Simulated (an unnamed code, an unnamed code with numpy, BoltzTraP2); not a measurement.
## AgI: |S| of electrons against n = N_ionised, fitted and tested on a withheld row

The database entry behind the starting cell differs from later determinations by our own check (about 0.3 % short), so it need not match the best structure at ambient conditions.

System: AgI, 1 Ag and 1 I in the cell, space group F-43m. Cell as run: a = 4.489, b = 4.489, c = 4.489 Å, angles 60.0, 60.0, 60.0°, 2 atoms. From the study “AgI: polar coupling, polarons and model mobilities”.

Method: DFT LDA, scalar-relativistic, plane waves, PAW (unnamed code). Settings shared by all rows: cutoff 420 eV. The relaxation-time mobilities include in-scattering, computed again from the inputs after a first pass without it. The continuum model cannot tell whether a carrier traps itself on a few atoms, as holes do in many halides and oxides. Two models stand side by side: the polaron model dresses the carrier and counts polar modes alone, while the relaxation-time model keeps the bare mass and adds acoustic and impurity scattering, so their mobilities need not agree. Hellwarth's formula also reads low where kT is well under the phonon energy, by about 3kT/2ħω. These are closed-form models on parabolic, isotropic bands, good for trends.

Parabolic valleys; elastic rates added, polar scattering with in-scattering (Rode's ladder).

Results; the value marked ? is withheld:

```csv
n = N_ionised (cm⁻³),|S| of electrons (μV/K)
1.000e15,844
1.000e16,651
1.000e17,?
1.000e18,281
1.000e19,111
1.000e20,29
```

Q: Choose a law, fit it, and give the withheld |S| of electrons (n = N_ionised = 1.000e17 cm⁻³).

**Law.** For a non-degenerate semiconductor the Seebeck coefficient moves by (k/e) ln 10 = 198 μV/K for each decade of carriers, a straight line in log10 n. Only rows with |S| over 200 μV/K (a picked bound, near the onset of degeneracy) and past any maximum of |S| are used. In symbols, S = c0 + c1 log10 n, with |S| of electrons in μV/K.

**Fit.** Least squares on 3 rows: the means are 16.3333 for log10 n and 592 for the value; the sums about the means are Sxx = 4.66667 and Sxy = -874. So c1 = Sxy/Sxx = -187.29 and c0 = 592 − c1 × 16.3333 = 3651.

| n = N_ionised (cm⁻³) | log10 n | computed | fit | computed − fit |
| --- | --- | --- | --- | --- |
| 1.000e15 | 15 | 844 | 841.7 | 2.3 |
| 1.000e16 | 16 | 651 | 654.4 | -3.4 |
| 1.000e18 | 18 | 281 | 279.8 | 1.2 |

The slope is -187 μV/K a decade, 94 % of the non-degenerate 198.

**Prediction.** At n = N_ionised = 1.000e17 cm⁻³, log10 n = 17, so the law predicts 467.1 μV/K. The computed value is 466 μV/K, 1.1 below the prediction (0.2 % of it). The row lies between fitted rows, so this is an interpolation.

Wall times in the study that this comes from, which may hold more runs than are used here (LDA, AgI, 2 atoms), all on 2 threads of Arm Neoverse V2, shared host:

| program | run | k-mesh | cutoff | dense mesh | runs | wall time |
| --- | --- | --- | --- | --- | --- | --- |
| unnamed code | SCF | 6×6×6 | 420 eV | – | 2 | 1.1 to 2.8 s each |
| unnamed code | cell relaxation | 8×8×8 | 420 eV | – | 2 | 4.3 to 11 s each |
| unnamed code | SCF, dense-mesh levels and bands, from a saved state | 8×8×8 | 420 eV | 18×18×18 | 1 | 14 s |
| unnamed code | SCF and states at listed k-points, from a saved state | 8×8×8 | 420 eV | – | 1 | 7.4 s |
| BoltzTraP2 | BoltzTraP2 interpolation and integration | – | – | 18×18×18 | 1 | 4.5 s |
| unnamed code | SCF and states at listed k-points | 6×6×6 | 420 eV | – | 4 | 1.7 to 2.9 s each |
| unnamed code | relaxation of atoms and states at listed k-points | 6×6×6 | 420 eV | – | 2 | 7 to 7.4 s each |
| unnamed code | relaxation of atoms | 6×6×6 | 420 eV | – | 1 | 5.9 s |
| unnamed code | DFPT phonons | 8×8×8 | 420 eV | – | 1 | 57 s |

[Launcher and loader lines and one remark on files are left out of these logs.]

[Logs are printed without paths, hosts, clocks, repeated set-up lines and the standing remarks that a program may print on its own settings, such as how far it seeks lower states.]

[Hosts, paths, dates, database ids (printed as entryN), source tags and the programs' standing remarks are cut or masked in the printed files.]
